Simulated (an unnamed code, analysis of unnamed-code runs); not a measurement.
## V_Si-P_Si (0) in a 216-atom cell of Si (Fd-3m)

Wanted: the geometry of V_Si-P_Si at charge 0 in Si (Fd-3m), and the states that it brings. We take a cell of 216 host atoms with 1 site emptied and 1 P put on a site of the host.

Program: the unnamed code. Level of theory: plane-wave PAW DFT, r2SCAN; relaxation and single points of a defect supercell. Results are calculated unless marked as measured.

## 1. Set-up

The cell holds 215 atoms: 214 Si and 1 P. Its edges and angles: a = 16.333 Å, b = 16.333 Å, c = 16.333 Å, α = 90.0°, β = 90.0°, γ = 90.0°. It derives from Si (space group Fd-3m). Nearest the centre at fractional (0.375, 0.375, 0.375): P105 at 1.18 Å, Si16 at 2.97 Å, Si78 at 2.97 Å, Si31 at 2.97 Å, Si106 at 2.97 Å, Si108 at 2.97 Å, Si107 at 2.97 Å, Si35 at 4.03 Å.

Screening for the image-charge correction: ε∞ = 13.32, ε0 = 13.32, computed on the host (DFPT, PBEsol, on the r2SCAN cell), and a cell off the functional's own equilibrium shifts the ionic part.

The cell's shortest repeat is 16.3 Å.

The total moment is held at 1 μB.

## 2. Relaxing the atoms, r2SCAN

Random displacements of about 0.05 Å break the site symmetry at the start, so that the relaxation can reach a distorted minimum if there is one. Forces are taken at the zone centre alone. The electron count is odd, so at least one spin is unpaired; this run locks the moment at 1 μB.

The input, q0_M1.relax_smeared/input.yaml:

```yaml
crystal:
  lattice:
    - [16.33273869, 0.0, 0.0]
    - [0.0, 16.33273869, 0.0]
    - [0.0, 0.0, 16.33273869]
  atoms:
    - { symbol: Si, position: [0.0, 0.0, 0.0] }
    - { symbol: Si, position: [0.0, 0.16666667, 0.16666667] }
[... 3 atom lines left out ...]
    - { symbol: Si, position: [0.08333333, 0.25, 0.25] }
    - { symbol: Si, position: [0.25, 0.08333333, 0.25] }
    - { symbol: Si, position: [0.25, 0.25, 0.08333333] }
[... 3 atom lines left out ...]
    - { symbol: Si, position: [0.16666667, 0.16666667, 0.33333333] }
[... 3 atom lines left out ...]
    - { symbol: Si, position: [0.25, 0.25, 0.41666667] }
[... 10 atom lines left out ...]
    - { symbol: Si, position: [0.16666667, 0.33333333, 0.16666667] }
[... 2 atom lines left out ...]
    - { symbol: Si, position: [0.08333333, 0.58333333, 0.25] }
    - { symbol: Si, position: [0.25, 0.41666667, 0.25] }
[... 1 atom line left out ...]
    - { symbol: Si, position: [0.0, 0.33333333, 0.33333333] }
[... 1 atom line left out ...]
    - { symbol: Si, position: [0.16666667, 0.33333333, 0.5] }
    - { symbol: Si, position: [0.16666667, 0.5, 0.33333333] }
    - { symbol: Si, position: [0.08333333, 0.41666667, 0.41666667] }
[... 1 atom line left out ...]
    - { symbol: Si, position: [0.25, 0.41666667, 0.58333333] }
    - { symbol: Si, position: [0.25, 0.58333333, 0.41666667] }
[... 33 atom lines left out ...]
    - { symbol: Si, position: [0.33333333, 0.16666667, 0.16666667] }
[... 3 atom lines left out ...]
    - { symbol: Si, position: [0.41666667, 0.25, 0.25] }
    - { symbol: Si, position: [0.58333333, 0.08333333, 0.25] }
[... 1 atom line left out ...]
    - { symbol: Si, position: [0.33333333, 0.0, 0.33333333] }
    - { symbol: Si, position: [0.33333333, 0.16666667, 0.5] }
[... 1 atom line left out ...]
    - { symbol: Si, position: [0.5, 0.16666667, 0.33333333] }
    - { symbol: Si, position: [0.41666667, 0.08333333, 0.41666667] }
    - { symbol: Si, position: [0.41666667, 0.25, 0.58333333] }
[... 1 atom line left out ...]
    - { symbol: Si, position: [0.58333333, 0.25, 0.41666667] }
[... 8 atom lines left out ...]
    - { symbol: Si, position: [0.33333333, 0.33333333, 0.0] }
    - { symbol: Si, position: [0.33333333, 0.5, 0.16666667] }
    - { symbol: Si, position: [0.5, 0.33333333, 0.16666667] }
[... 1 atom line left out ...]
    - { symbol: Si, position: [0.41666667, 0.41666667, 0.08333333] }
    - { symbol: Si, position: [0.41666667, 0.58333333, 0.25] }
    - { symbol: Si, position: [0.58333333, 0.41666667, 0.25] }
[... 1 atom line left out ...]
    - { symbol: P, position: [0.33333333, 0.33333333, 0.33333333] }
    - { symbol: Si, position: [0.33333333, 0.5, 0.5] }
    - { symbol: Si, position: [0.5, 0.33333333, 0.5] }
    - { symbol: Si, position: [0.5, 0.5, 0.33333333] }
    - { symbol: Si, position: [0.41666667, 0.58333333, 0.58333333] }
    - { symbol: Si, position: [0.58333333, 0.41666667, 0.58333333] }
    - { symbol: Si, position: [0.58333333, 0.58333333, 0.41666667] }
    - { symbol: Si, position: [0.33333333, 0.33333333, 0.66666667] }
[... 2 atom lines left out ...]
    - { symbol: Si, position: [0.5, 0.5, 0.66666667] }
    - { symbol: Si, position: [0.41666667, 0.41666667, 0.75] }
[... 11 atom lines left out ...]
    - { symbol: Si, position: [0.33333333, 0.66666667, 0.33333333] }
[... 1 atom line left out ...]
    - { symbol: Si, position: [0.5, 0.66666667, 0.5] }
[... 1 atom line left out ...]
    - { symbol: Si, position: [0.41666667, 0.75, 0.41666667] }
[... 43 atom lines left out ...]
    - { symbol: Si, position: [0.66666667, 0.33333333, 0.33333333] }
    - { symbol: Si, position: [0.66666667, 0.5, 0.5] }
[... 2 atom lines left out ...]
    - { symbol: Si, position: [0.75, 0.41666667, 0.41666667] }
[... 34 atom lines left out ...]
    - { symbol: Si, position: [0.91666667, 0.91666667, 0.75] }
  host:
    repeats: [3, 3, 3]
    atoms:
      - { symbol: Si, position: [0.0, 0.0, 0.0] }
      - { symbol: Si, position: [0.0, 0.5, 0.5] }
      # ... 6 more atoms of the perfect host
basis:
  ecutwfc: 500
  xc_grid: 2
hamiltonian:
  xc: r2scan
kpoints:
  mp_grid: { grid: [1, 1, 1] }
magnetization:
  spin_polarized: true
  initial_magnetization: 1
  spin_locking: { lock_magnetization: hard }
scf:
  occupations: { method: fermi_dirac, width: 0.01 }
  max_iter: 80
output:
  forces: true
  charged_corrections:
    epsilon: 13.32
    static_epsilon: 13.32
    defect_position: [0.375, 0.375, 0.375]
relax:
  f_tol: 0.01
  max_steps: 80
  random_displacement: { amplitude: 0.05, seed: 9504 }
checkpoint:
  write: "../q0_M1.relax_smeared.run"
  compress: false
  write_wavefunctions: true
  write_every: 100000
```

Started as:

```sh
dft run input.yaml --threads 12 --pin off --max-ram 56524MiB --backend cuda --events-out ev --progress --plain --runs-dir out
```

Numbers of over 12 decimals in the logs are rounded to 6 here.

The log of the run:

```text
[... repeated set-up lines and file paths are left out, and long positions are rounded to six places ...]
Warning: This run holds its total moment fixed (magnetization.spin_locking.lock_magnetization: hard) and mixes its density by anderson or broyden (scf.mixing.algorithm, typed or taken by auto). [...]
Engine: dft, aarch64-unknown-linux-gnu
Pseudopotentials: kind: paw
Pseudopotential: Si, paw, valence charge 4, recommended cutoff 500 eV (meta_gga), Si.paw
Pseudopotential: P, paw, valence charge 5, recommended cutoff 500 eV (meta_gga), P.paw
Functional definition: r2SCAN
  parameter k0 = 0.174
  parameter k1 = 0.065
  parameter a1 = 4.9479
  exchange = r2scan_x(k0 = k0, k1 = k1, a1 = a1)
  correlation = r2scan_c
[...]
Crystal: 215 atoms, lattice volume = 4356.894 Å³
Basis set: ecut = 500 eV, 110699 PW (Γ), exchange–correlation on 240×240×240 points (8 copies of the dense FFT grid, shifted against one another)
Bands: 646, of which v1, the nominal top of the filled ones, is band 431 counted from 1 (430 counted from 0)
Symmetry: 1 space group operations
k-points: 1
Non-local potential: Si, projectors of the file, l = 0: 2, l = 1: 2, l = 2: 2
Non-local potential: P, projectors of the file, l = 0: 2, l = 1: 2, l = 2: 2
PAW form: soft (Blöchl's): semilocal exchange-correlation on the pseudo side does not see the compensation charge
PAW frozen core: Si, regenerated for the run's functional (the file was generated under x = pbe(κ = 0.804, μ = 0.219515), c = pbe(β = 0.066725))
PAW frozen core: P, regenerated for the run's functional (the file was generated under x = pbe(κ = 0.804, μ = 0.219515), c = pbe(β = 0.066725))
PAW one-centre angular grid: Si, 302 points (default); XC on 160 Gauss nodes
PAW one-centre angular grid: P, 302 points (default); XC on 160 Gauss nodes
Initial density: superposition of atomic densities (chi_scale 0.1, normalization cell)
Starting moments: Σ|m| = 1 μB on 215 of 215 sites
Initial wavefunctions: pseudopotential atomic-orbital guess
[...]
Functional: x = r2scan, c = r2scan; τ floored in thin density (d = 2e-4 eV/Å³)
SCF iter   1: F=—  HF=-137506.721931 eV  |F-HF|=—  |Δ(HF+E_count)|=         —  Δρ=2.29e-2 (↑2.29e-2 ↓2.29e-2)  dr2=8.04e1  dr2_τ=3.91e-1  dr2_m=2.28e-2  M=1.000 μB ∫|m|=1.003 μB  β_m=1.20  ethr=3.10e-3  ⟨swp⟩=9.0  Hψ=7906  notcnv=0  defer=105
preconditioner: auto → Resta (q_TF=auto, 2.082 Å⁻¹)  ε∞=4.8  [insulator: Δε(μ)=0.077 eV  Ē_g=8.475 eV  σ=0.010 eV  W_gap=0.96  n_scr=690 (ndim 8)  ℏωp=16.5 eV  f_vac=0.000  D(μ)=4.02/eV (n_scr^D=6)  ε∞_Penn≈4.8]
spin=Collinear: Resta preconditioning applied to the charge; magnetization (m = ρ↑ − ρ↓) channel mixes plain (no charge-response kernel on spin).
SCF iter   2: F=—  HF=-137506.265196 eV  |F-HF|=—  |Δ(HF+E_count)|=   4.57e-1  Δρ=1.74e-2 (↑1.74e-2 ↓1.74e-2)  dr2=4.64e1  dr2_τ=3.00e-2  dr2_m=5.77e-3  M=1.000 μB ∫|m|=1.444 μB  β_m=1.20  ethr=3.10e-3  ⟨swp⟩=2.0  Hψ=1511  notcnv=0  defer=266  κ⁻¹=1.0e0(r=1)
[...]
SCF iter  12: F=-137509.638055 eV  HF=-137509.638055 eV  |F-HF|=1.63e-8  |Δ(HF+E_count)|=   8.00e-7  Δρ=1.61e-6 (↑1.61e-6 ↓1.47e-6)  dr2=4.01e-7  dr2_τ=9.24e-10  dr2_m=1.04e-8  M=1.000 μB ∫|m|=2.785 μB  ethr=1.35e-10  ⟨swp⟩=3.5  Hψ=2987  notcnv=0
SCF 1 converged in 12 iterations: F = -137509.638055 eV  dr2 = 4.01e-7
  greatest PAW one-centre occupation: 0.790 electrons in one spin orbital (limit 2), on the P atom at site 104 (counted from 0), in its partial waves of l = 0
relax step   1: F+E_penalty+E_count = -137509.63805509 eV  Δ(F+E_penalty+E_count) = +0.000e0 eV  max|allowed force component| = 1.613e0 eV/Å  Δτ_max = 0.0000 Å  (12 SCF iters, dr2 threshold 2.50e-6 eV, accepted)
[... the SCF cycles and remarks between the steps are left out from here to the last step ...]
relax step   3: F+E_penalty+E_count = -137513.74097892 eV  Δ(F+E_penalty+E_count) = -3.028e-1 eV  max|allowed force component| = 1.428e-1 eV/Å  Δτ_max = 0.2000 Å  (8 SCF iters, dr2 threshold 1.08e-5 eV, accepted)
relax step   6: F+E_penalty+E_count = -137513.76230589 eV  Δ(F+E_penalty+E_count) = -1.321e-3 eV  max|allowed force component| = 4.103e-2 eV/Å  Δτ_max = 0.0155 Å  (8 SCF iters, accepted)
relax step   9: F+E_penalty+E_count = -137513.80264872 eV  Δ(F+E_penalty+E_count) = -2.714e-3 eV  max|allowed force component| = 1.347e-1 eV/Å  Δτ_max = 0.1527 Å  (8 SCF iters, dr2 threshold 7.45e-6 eV, accepted)
[...]
SCF 11 converged in 5 iterations: F = -137513.818458 eV  dr2 = 1.15e-5
[...]
relax step  12: F+E_penalty+E_count = -137513.81846244 eV  Δ(F+E_penalty+E_count) = -4.340e-6 eV  max|allowed force component| = 1.388e-2 eV/Å  Δτ_max = 0.0000 Å  (5 SCF iters, accepted)
[...]
SCF 14 converged in 2 iterations: F = -137513.818681 eV  dr2 = 3.07e-8
[...]
- { symbol: Si, position: [0.916458, 0.250013, 0.416737] }
    - { symbol: Si, position: [0.666348, 0.001119, 0.665818] }
    - { symbol: Si, position: [0.666293, 0.166885, 0.832933] }
    - { symbol: Si, position: [0.833171, 3.940721176796188e-5, 0.833054] }
    - { symbol: Si, position: [0.832372, 0.167077, 0.665593] }
    - { symbol: Si, position: [0.749803, 0.083677, 0.749603] }
    - { symbol: Si, position: [0.749432, 0.250153, 0.916552] }
    - { symbol: Si, position: [0.916312, 0.083218, 0.916509] }
    - { symbol: Si, position: [0.916447, 0.250059, 0.748786] }
    - { symbol: Si, position: [0.666133, 0.333178, 0.000856] }
    - { symbol: Si, position: [0.666532, 0.500102, 0.166386] }
    - { symbol: Si, position: [0.832455, 0.333338, 0.167661] }
    - { symbol: Si, position: [0.834585, 0.499839, 0.000443] }
    - { symbol: Si, position: [0.750258, 0.416615, 0.083360] }
    - { symbol: Si, position: [0.749938, 0.583039, 0.250228] }
    - { symbol: Si, position: [0.916708, 0.416392, 0.250525] }
    - { symbol: Si, position: [0.917796, 0.582912, 0.084302] }
    - { symbol: Si, position: [0.664176, 0.334751, 0.334355] }
    - { symbol: Si, position: [0.666692, 0.500744, 0.500985] }
    - { symbol: Si, position: [0.832935, 0.333624, 0.499748] }
    - { symbol: Si, position: [0.833317, 0.499865, 0.333707] }
    - { symbol: Si, position: [0.749231, 0.417197, 0.417043] }
    - { symbol: Si, position: [0.750636, 0.583755, 0.583653] }
    - { symbol: Si, position: [0.916982, 0.416494, 0.582962] }
    - { symbol: Si, position: [0.917261, 0.582900, 0.416835] }
    - { symbol: Si, position: [0.665166, 0.334206, 0.665902] }
    - { symbol: Si, position: [0.667946, 0.500174, 0.834704] }
    - { symbol: Si, position: [0.832886, 0.333286, 0.832516] }
    - { symbol: Si, position: [0.833882, 0.500001, 0.666527] }
    - { symbol: Si, position: [0.749465, 0.417126, 0.749372] }
    - { symbol: Si, position: [0.751431, 0.583540, 0.917444] }
    - { symbol: Si, position: [0.916884, 0.416421, 0.915755] }
    - { symbol: Si, position: [0.917723, 0.583098, 0.749518] }
    - { symbol: Si, position: [0.667357, 0.667058, 8.97441230491032e-5] }
    - { symbol: Si, position: [0.666597, 0.833469, 0.167118] }
    - { symbol: Si, position: [0.833773, 0.666283, 0.167127] }
    - { symbol: Si, position: [0.833466, 0.833146, -2.721333897155643e-5] }
    - { symbol: Si, position: [0.750406, 0.750091, 0.083933] }
    - { symbol: Si, position: [0.749466, 0.917271, 0.250573] }
    - { symbol: Si, position: [0.917579, 0.749154, 0.250568] }
[...]
- { symbol: Si, position: [0.750710, 0.750398, 0.416766] }
    - { symbol: Si, position: [0.750123, 0.917348, 0.583140] }
    - { symbol: Si, position: [0.917652, 0.749796, 0.583144] }
    - { symbol: Si, position: [0.916917, 0.916604, 0.416818] }
    - { symbol: Si, position: [0.667394, 0.667083, 0.667251] }
    - { symbol: Si, position: [0.666918, 0.833924, 0.833085] }
    - { symbol: Si, position: [0.834241, 0.666592, 0.833084] }
    - { symbol: Si, position: [0.833891, 0.833577, 0.666259] }
    - { symbol: Si, position: [0.750766, 0.750447, 0.750064] }
    - { symbol: Si, position: [0.750036, 0.916856, 0.916785] }
    - { symbol: Si, position: [0.917176, 0.749711, 0.916783] }
    - { symbol: Si, position: [0.916885, 0.916569, 0.749914] }
```

Run time: 46 s. Hardware: 1 × NVIDIA GB200 with 12 threads of Arm Neoverse V2, shared host; peak memory 6 GiB.

Relaxation path:

```tsv
step	energy less that of the first step (eV)	largest force component (eV/Å)
1	0.0000	1.6128
3	-4.1029	0.1428
5	-4.1229	0.0372
7	-4.1463	0.1371
9	-4.1646	0.1347
11	-4.1804	0.0132
13	-4.1806	0.0086
```

The atoms that moved most (Å, from the sites as typed, ahead of the random displacement, the mean shift of all atoms taken out):

```tsv
atom	dx	dy	dz	length
Si106	0.335	-0.279	-0.001	0.436
Si107	-0.279	0.334	0.000	0.435
Si40	0.198	-0.192	0.027	0.277
Si88	-0.191	0.198	0.027	0.277
Si153	-0.108	0.107	-0.018	0.153
Si59	0.107	-0.108	-0.018	0.153
Si78	-0.105	0.017	-0.003	0.106
Si31	0.016	-0.105	-0.003	0.106
```

The largest force component ends at 0.0086 eV/Å, within the tolerance of 0.01 eV/Å. The energy fell by 4.18 eV, counted from the randomly displaced start.

Neighbours of the ideal centre at the end:

```tsv
atom	distance (Å)
P105	1.159
Si106	2.716
Si107	2.721
Si16	2.923
Si31	2.933
Si78	2.937
Si108	3.006
Si40	3.766
Si88	3.773
```

## 3. Single point on the relaxed structure

This run also reports how far each state near the gap is spread, and the spin density at the nuclei.

The input, q0_M1.point/input.yaml:

```yaml
crystal:
  checkpoint: "../q0_M1.relax_smeared.run"
  host: checkpoint
basis:
  ecutwfc: 500
  xc_grid: 2
hamiltonian:
  xc: r2scan
kpoints:
  mp_grid: { grid: [1, 1, 1] }
magnetization:
  spin_polarized: true
  initial_magnetization: 1
  spin_locking: { lock_magnetization: hard }
scf:
  occupations: { method: fermi_dirac, width: 0.01 }
  max_iter: 80
output:
  forces: true
  eigenvalues: true
  charged_corrections:
    epsilon: 13.32
    static_epsilon: 13.32
    defect_position: [0.375, 0.375, 0.375]
  eigenstates: { localisation: true }
  populations: true
  efg: {}
checkpoint:
  read: "../q0_M1.relax_smeared.run"
  write: "../q0_M1.point.run"
  compress: false
  write_wavefunctions: false
  write_every: 100000
```

The log of the run:

```text
[...]
crystal.checkpoint: the structure is that of <dir>, a `relax` run, at its step 13: its result, under r2scan at a charge of 0 e; 215 atoms read, 0 with a starting moment; crystal.structure_sha256 for t [...]
[...]
Crystal: 215 atoms, lattice volume = 4356.894 Å³
Basis set: ecut = 500 eV, 110699 PW (Γ), exchange–correlation on 240×240×240 points (8 copies of the dense FFT grid, shifted against one another)
Bands: 646, of which v1, the nominal top of the filled ones, is band 431 counted from 1 (430 counted from 0)
[...]
k-points: 1
[...]
SCF iter   1: F=—  HF=-137513.818681 eV  |F-HF|=—  |Δ(HF+E_count)|=         —  Δρ=4.07e-7 (↑4.06e-7 ↓4.07e-7)  dr2=3.06e-8  dr2_τ=4.76e-11  dr2_m=2.24e-11  M=1.000 μB ∫|m|=1.326 μB  β_m=1.20  ethr=1.1 [...]
[...]
SCF 1 converged in 2 iterations: F = -137513.818681 eV  dr2 = 1.86e-8
[...]
SCF converged after 2 iterations
[...]
spilling = 0.009903 (of n_electrons = 861.000000)
[...]
```

The job ended after 24 s (1 × NVIDIA GB200 with 12 threads; peak memory 4 GiB; 3.7 min of CPU time).

From eigenstates.tsv, first k-point; energies on the run's zero. The participation number counts the atoms that a state is spread over, of 215; bands count from 0.

```tsv
spin	band	energy (eV)	occupation	participation	largest share on	share
down	424	5.460	1.00	163.0	Si115	0.01
down	425	5.488	1.00	132.3	Si112	0.02
down	426	5.607	1.00	49.3	P105	0.11
down	427	5.957	1.00	190.1	Si107	0.01
down	428	5.971	1.00	193.7	Si108	0.02
down	429	6.082	1.00	177.3	P105	0.03
down	430	6.801	0.00	17.4	Si107	0.15
down	431	6.857	0.00	27.8	Si108	0.17
down	432	6.939	0.00	173.5	Si108	0.01
down	433	6.956	0.00	150.5	Si8	0.01
down	434	6.960	0.00	167.5	Si21	0.01
up	425	5.483	1.00	135.0	Si112	0.02
up	426	5.594	1.00	48.9	P105	0.12
up	427	5.848	1.00	46.5	Si108	0.13
up	428	5.953	1.00	189.2	Si106	0.01
up	429	6.076	1.00	178.2	P105	0.03
up	430	6.210	1.00	26.1	Si108	0.17
up	431	6.785	0.00	16.6	Si106	0.16
up	432	6.929	0.00	153.9	Si106	0.01
up	433	6.950	0.00	185.2	Si8	0.01
up	434	6.957	0.00	171.2	Si23	0.01
up	435	6.959	0.00	167.9	Si21	0.01
```

Under r2SCAN at the zone centre alone, the highest filled state is spin up, spread over 26 of 215 atoms, and the lowest empty one, 0.57 eV above it, is spin up, spread over 17 of 215 atoms.

The largest moments in the atoms' spheres: Si108 0.21, Si200 0.02, Si169 0.02, Si122 0.02, Si39 0.01, Si86 0.01 μB.

Isotropic hyperfine couplings from the contact spin densities (Fermi contact term with core polarisation, no dipolar part), the largest:

```tsv
atom	isotope	distance from the centre (Å)	contact spin density (e/Å³)	A (MHz)
Si108	29Si	3.01	2.79	-366.8
Si107	29Si	2.72	0.311	-41.0
Si106	29Si	2.72	0.300	-39.5
P105	31P	1.16	0.140	37.6
Si122	29Si	6.20	0.254	-33.4
Si169	29Si	6.20	0.253	-33.4
Si200	29Si	6.78	0.239	-31.4
Si39	29Si	3.96	0.174	-22.9
Si86	29Si	3.97	0.173	-22.8
Si204	29Si	8.70	0.107	-14.1
```

From the caveats of place-levels on the r2SCAN run of this state at the zone centre alone, each cut to its opening words:

- charge 0 (1 μB): its only k-point is the zone centre, where a defect's energies can be off by tenths of an eV or more
- charge 0 (1 μB): its displacements don't fall off away from the defect: farther atoms stand 0.014 Å off the host's places
- charge 0 (1 μB): flagged: stability check not made

## 4. What came out

```json
{"charge": "0", "total moment": "1.00 μB, locked in the input", "energy gained in the first finished relaxation of this state as set up": "4.18 eV, from the randomly displaced start", "largest displacement from the ideal sites": "0.44 Å", "atoms nearest to the centre": "P 1.16, Si 2.72, Si 2.72, Si 2.92, Si 2.93, Si 2.94 Å", "highest filled state at the first k-point": "spin up, spread over 26 of 215 atoms", "lowest empty state at the first k-point": "0.57 eV above it, spin up, spread over 17 of 215 atoms", "largest contact hyperfine coupling": "-367 MHz (29Si, Si108)"}
```

In words: At charge 0 the cell relaxes by 4.18 eV from its start (a figure that depends in part on that start) in its first finished relaxation; after the last one (r2SCAN) atoms stand up to 0.44 Å from the ideal sites; at the first k-point the highest filled state is spread over 26 of 215 atoms and the lowest empty one lies 0.57 eV above it. place-levels (r2SCAN) holds charge 0 at 1 μB, and puts (0/−1) at 0.67 eV above the valence top, with a gap of 0.77 eV. The energy fell by 4.181 eV from the randomly displaced start; against the sites as typed, Si106 ends farthest off, by 0.44 Å, once the mean shift is taken out. Limits: r2SCAN makes the gap too small and tends to spread out bound carriers.

[Logs are printed without paths, hosts, clocks, repeated set-up lines and the standing remarks that a program may print on its own settings, such as how far it seeks lower states.]

[Hosts, paths, dates, database ids (printed as entryN), source tags and the programs' standing remarks are cut or masked in the printed files.]

[A defect's name tells the site on which it was built; relaxed atoms can leave that site.]

[For some hosts the program warned that the k-mesh of the response run may be too coarse for force constants and the static dielectric constant; such warnings are not shown here.]
